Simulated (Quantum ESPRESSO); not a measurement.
# CeAs: parallel and opposed starts

Wanted: the moments of CeAs and the energy of each order that was tried.

Program: Quantum ESPRESSO 7.5. Level of theory: PBE with U = 6 eV on Ce f (atomic projectors); plane waves with SSSP 1.3 efficiency PBE potentials, no spin-orbit coupling. Results are calculated unless marked as measured.

**1. The starting structure**

The structure is cubic, space group Fm-3m (No. 225). The conventional cell has a = 6.060 Å, b = 6.060 Å, c = 6.060 Å, α = 90.00°, β = 90.00°, γ = 90.00°. Nearest to Ce lie 6 As at 3.03 Å. As has 6 Ce at 3.03 Å nearest. Farther neighbours are not listed.

The cell comes from the Crystallography Open Database.

**2. Run 1 (ferro +)**

The signs are those of the starting moments on the seeded atoms, the atoms that are given a moment.

Contents of pw.in:

```
&CONTROL
  calculation = 'scf'
  prefix = 'pwscf'
  outdir = './tmp'
  pseudo_dir = './pseudo'
  disk_io = 'nowf'
/
&SYSTEM
  ibrav = 0
  celldm(1) = 8
  nat = 2
  ntyp = 2
  ecutwfc = 75
  ecutrho = 600
  nbnd = 15
  occupations = 'smearing'
  smearing = 'fd'
  degauss = 0.00734986
  nspin = 2
  starting_magnetization(1) = 0.0833
  starting_magnetization(2) = 0
/
&ELECTRONS
  conv_thr = 4d-09
  electron_maxstep = 150
  mixing_beta = 0.3
/
ATOMIC_SPECIES
Ce    140.1160 Ce.paw.z_12.atompaw.wentzcovitch.v1.2.upf
As     74.9216 As.pbe-n-rrkjus_psl.0.2.UPF
CELL_PARAMETERS alat
   0.0000000000000    0.7157337697020    0.7157337697020
   0.7157337697020    0.0000000000000    0.7157337697020
   0.7157337697020    0.7157337697020    0.0000000000000
ATOMIC_POSITIONS crystal
Ce      0.0000000000    0.0000000000    0.0000000000
As      0.5000000000    0.5000000000    0.5000000000
K_POINTS automatic
8 8 8 0 0 0
HUBBARD {atomic}
U Ce-4f 6.0000
```

Started as:

```sh
$ OMP_NUM_THREADS=1 mpirun -n 4 pw.x -nk 4 -in pw.in > pw.out
```

What it wrote:

```text
Program PWSCF v.7.5 starts

     file Ce.paw.z_12.atompaw.wentzcovitch.v1.2.upf: wavefunction(s)  6S 0P 5D 0D 4F 0F renormalized
     Message from routine setup:
     using ibrav=0 with symmetry is DISCOURAGED, use correct ibrav instead

     K-points division:     npool     =       4
     Subspace diagonalization in iterative solution of the eigenvalue problem:

     G-vector sticks info
     --------------------
     sticks:   dense  smooth     PW     G-vecs:    dense   smooth      PW
     Sum        2713    1369    397                93321    33079    5161

     Using Slab Decomposition

     bravais-lattice index     =            0
     lattice parameter (alat)  =       8.0000  a.u.
     unit-cell volume          =     375.4521 (a.u.)^3
     number of atoms/cell      =            2
     number of atomic types    =            2
     number of electrons       =        17.00
     number of Kohn-Sham states=           15
     kinetic-energy cutoff     =      75.0000  Ry
     charge density cutoff     =     600.0000  Ry
     scf convergence threshold =      4.0E-09
     mixing beta               =       0.3000
     number of iterations used =            8  plain     mixing
     Exchange-correlation= PBE
                           (   1   4   3   4   0   0   0)
     Hubbard projectors: atomic
     Hubbard parameters of DFT+U (Dudarev formulation) in eV:
     U(Ce-4f) =  6.0000

     Internal variables: lda_plus_u =T, lda_plus_u_kind = 0

     Internal variables: orbital_resolved =F, hub_pot_fix =F, apply_U = F

     celldm(1)=   8.000000  celldm(2)=   0.000000  celldm(3)=   0.000000
     celldm(4)=   0.000000  celldm(5)=   0.000000  celldm(6)=   0.000000

     crystal axes: (cart. coord. in units of alat)
               a(1) = (   0.000000   0.715734   0.715734 )
               a(2) = (   0.715734   0.000000   0.715734 )
               a(3) = (   0.715734   0.715734   0.000000 )

     reciprocal axes: (cart. coord. in units 2 pi/alat)
               b(1) = ( -0.698584  0.698584  0.698584 )
               b(2) = (  0.698584 -0.698584  0.698584 )
               b(3) = (  0.698584  0.698584 -0.698584 )

     PseudoPot. # 1 for Ce read from file:
     Ce.paw.z_12.atompaw.wentzcovitch.v1.2.upf
     Pseudo is Projector augmented-wave + core cor, Zval = 12.0
     Generated using ATOMPAW code
     Shape of augmentation charge: BESSEL
     Using radial grid of 1102 points,  8 beta functions with:
                l(1) =   0
                l(2) =   0
                l(3) =   1
                l(4) =   1
                l(5) =   2
                l(6) =   2
                l(7) =   3
                l(8) =   3
     Q(r) pseudized with 0 coefficients

     PseudoPot. # 2 for As read from file:
     As.pbe-n-rrkjus_psl.0.2.UPF
     Pseudo is Ultrasoft + core correction, Zval =  5.0
     Generated using "atomic" code by A. Dal Corso  v.5.0.99 svn rev. 10869
     Using radial grid of 1209 points,  4 beta functions with:
                l(1) =   0
                l(2) =   0
                l(3) =   1
                l(4) =   1
     Q(r) pseudized with 0 coefficients

     atomic species   valence    mass     pseudopotential
     Ce               12.00   140.11600     Ce( 1.00)
     As                5.00    74.92160     As( 1.00)

     Starting magnetic structure
     atomic species   magnetization
     Ce              0.083
     As              0.000

     48 Sym. Ops., with inversion, found

   Cartesian axes

     site n.     atom                  positions (alat units)
         1        Ce     tau(   1) = (   0.0000000   0.0000000   0.0000000  )
         2        As     tau(   2) = (   0.7157338   0.7157338   0.7157338  )

     number of k points=    29  Fermi-Dirac smearing, width (Ry)=  0.0073
                       cart. coord. in units 2pi/alat
        k(    1) = (   0.0000000   0.0000000   0.0000000), wk =   0.0019531
        k(    2) = (   0.0873230   0.0873230  -0.0873230), wk =   0.0156250
        k(    3) = (   0.1746459   0.1746459  -0.1746459), wk =   0.0156250
        k(    4) = (   0.2619689   0.2619689  -0.2619689), wk =   0.0156250
        k(    5) = (  -0.3492919  -0.3492919   0.3492919), wk =   0.0078125
        [... 24 further k-points ...]

     Dense  grid:    93321 G-vectors     FFT dimensions: (  64,  64,  64)

     Smooth grid:    33079 G-vectors     FFT dimensions: (  45,  45,  45)

     Generating pointlists ...
     new r_m :   0.2952 (alat units)  2.3619 (a.u.) for type    1
     new r_m :   0.2952 (alat units)  2.3619 (a.u.) for type    2

     Initial potential from superposition of free atoms

     starting charge      16.9928, renormalised to      17.0000

     STARTING HUBBARD OCCUPATIONS:

     =================== HUBBARD OCCUPATIONS ===================
     ------------------------ ATOM    1 ------------------------
     Tr[ns(  1)] (up, down, total) =   1.00000  0.00000  1.00000
     Atomic magnetic moment for atom   1 =   1.00000
     [... lines left out ...]
     Number of occupied Hubbard levels =    1.0000

     Atomic wfc used for Hubbard projectors are NOT orthogonalized

     Starting wfcs are   36 randomized atomic wfcs
     Checking if some PAW data can be deallocated...

     Self-consistent Calculation

     iteration #  1     ecut=    75.00 Ry     beta= 0.30
     Davidson diagonalization with overlap
     ethr =  1.00E-02,  avg # of iterations =  1.9

     =================== HUBBARD OCCUPATIONS ===================
     ------------------------ ATOM    1 ------------------------
     Tr[ns(  1)] (up, down, total) =   0.18207  0.06857  0.25064
     Atomic magnetic moment for atom   1 =   0.11350
     [... lines left out ...]
     Number of occupied Hubbard levels =    0.2506

     total energy              =    -500.14646183 Ry
     estimated scf accuracy    <       0.46977997 Ry

     total magnetization       =     0.27 Bohr mag/cell
     absolute magnetization    =     0.31 Bohr mag/cell

     iteration #  2     ecut=    75.00 Ry     beta= 0.30
     Davidson diagonalization with overlap
     ethr =  2.76E-03,  avg # of iterations =  2.6

     total energy              =    -500.21914657 Ry
     estimated scf accuracy    <       0.14249880 Ry

     total magnetization       =     0.99 Bohr mag/cell
     absolute magnetization    =     1.07 Bohr mag/cell

     iteration #  3     ecut=    75.00 Ry     beta= 0.30
     Davidson diagonalization with overlap
     ethr =  8.38E-04,  avg # of iterations =  2.6

     negative rho (up, down):  0.000E+00 4.944E-06

     total energy              =    -500.24332759 Ry
     estimated scf accuracy    <       0.02349483 Ry

     total magnetization       =     0.62 Bohr mag/cell
     absolute magnetization    =     0.66 Bohr mag/cell

     [... further iterations left out ...]

     iteration # 20     ecut=    75.00 Ry     beta= 0.30
     Davidson diagonalization with overlap
     ethr =  6.38E-10,  avg # of iterations =  6.9

     negative rho (up, down):  0.000E+00 3.125E-03

     total energy              =    -500.26202657 Ry
     estimated scf accuracy    <       0.00000008 Ry

     total magnetization       =     0.77 Bohr mag/cell
     absolute magnetization    =     0.83 Bohr mag/cell

     iteration # 21     ecut=    75.00 Ry     beta= 0.30
     Davidson diagonalization with overlap
     ethr =  4.58E-10,  avg # of iterations =  1.6

     negative rho (up, down):  0.000E+00 3.139E-03

     total energy              =    -500.26202657 Ry
     estimated scf accuracy    <       0.00000007 Ry

     total magnetization       =     0.77 Bohr mag/cell
     absolute magnetization    =     0.83 Bohr mag/cell

     iteration # 22     ecut=    75.00 Ry     beta= 0.30
     Davidson diagonalization with overlap
     ethr =  4.22E-10,  avg # of iterations =  1.5

     negative rho (up, down):  0.000E+00 3.141E-03

     total energy              =    -500.26202657 Ry
     estimated scf accuracy    <          9.3E-09 Ry

     total magnetization       =     0.77 Bohr mag/cell
     absolute magnetization    =     0.83 Bohr mag/cell

     iteration # 23     ecut=    75.00 Ry     beta= 0.30
     Davidson diagonalization with overlap
     ethr =  5.46E-11,  avg # of iterations =  4.8

     negative rho (up, down):  0.000E+00 3.143E-03

     Magnetic moment per site  (integrated on atomic sphere of radius R)
     atom   1 (R=0.295)  charge=  9.0799  magn=  0.7430
     atom   2 (R=0.295)  charge=  4.1351  magn= -0.0304

     End of self-consistent calculation

     =================== HUBBARD OCCUPATIONS ===================
     ------------------------ ATOM    1 ------------------------
     Tr[ns(  1)] (up, down, total) =   0.84130  0.06958  0.91088
     Atomic magnetic moment for atom   1 =   0.77172
     [... lines left out ...]
     Number of occupied Hubbard levels =    0.9109

     [... lines left out ...]
     the Fermi energy is    10.2734 ev

!    total energy              =    -500.26202657 Ry
     estimated scf accuracy    <          3.7E-09 Ry
     smearing contrib. (-TS)   =      -0.01249932 Ry
     internal energy E=F+TS    =    -500.24952725 Ry

     The total energy is F=E-TS. E is the sum of the following terms:
     one-electron contribution =      -5.88422355 Ry
     hartree contribution      =      12.22398163 Ry
     xc contribution           =     -22.90881584 Ry
     ewald contribution        =     -79.08052504 Ry
     Hubbard energy            =       0.16351301 Ry
     one-center paw contrib.   =    -404.76345747 Ry

     total magnetization       =     0.77 Bohr mag/cell
     absolute magnetization    =     0.83 Bohr mag/cell

     convergence has been achieved in  23 iterations

=------------------------------------------------------------------------------=
   JOB DONE.
=------------------------------------------------------------------------------=
```

Elapsed: 89 s, on 4 MPI ranks of Arm Neoverse V1, shared host; peak memory 1.4 GiB.

Spin moment in the atom's sphere by atom:

| atom | spin moment in the atom's sphere (μB) |
| --- | --- |
| Ce1 | 0.743 |
| As2 | -0.030 |

Numbers from this step:

```
smearing term TS       : 0.1701 eV
magnetization          : 0.771 μB
absolute magnetization : 0.835 μB
final state            : ferromagnetic
```

(Part 1 of 2 ends here.)

[Logs and program files are shortened in this print: banners, set-up blocks, solver, clock and traceback lines can be left out without a mark of their own.]

[Logs are printed without paths, hosts, clocks, repeated set-up lines and the standing remarks that a program may print on its own settings, such as how far it seeks lower states.]

[Hosts, paths, dates, database ids (printed as entryN), source tags and the programs' standing remarks are cut or masked in the printed files.]

[Where a cell is said to come from a database of computed structures, the database is the Materials Project.]
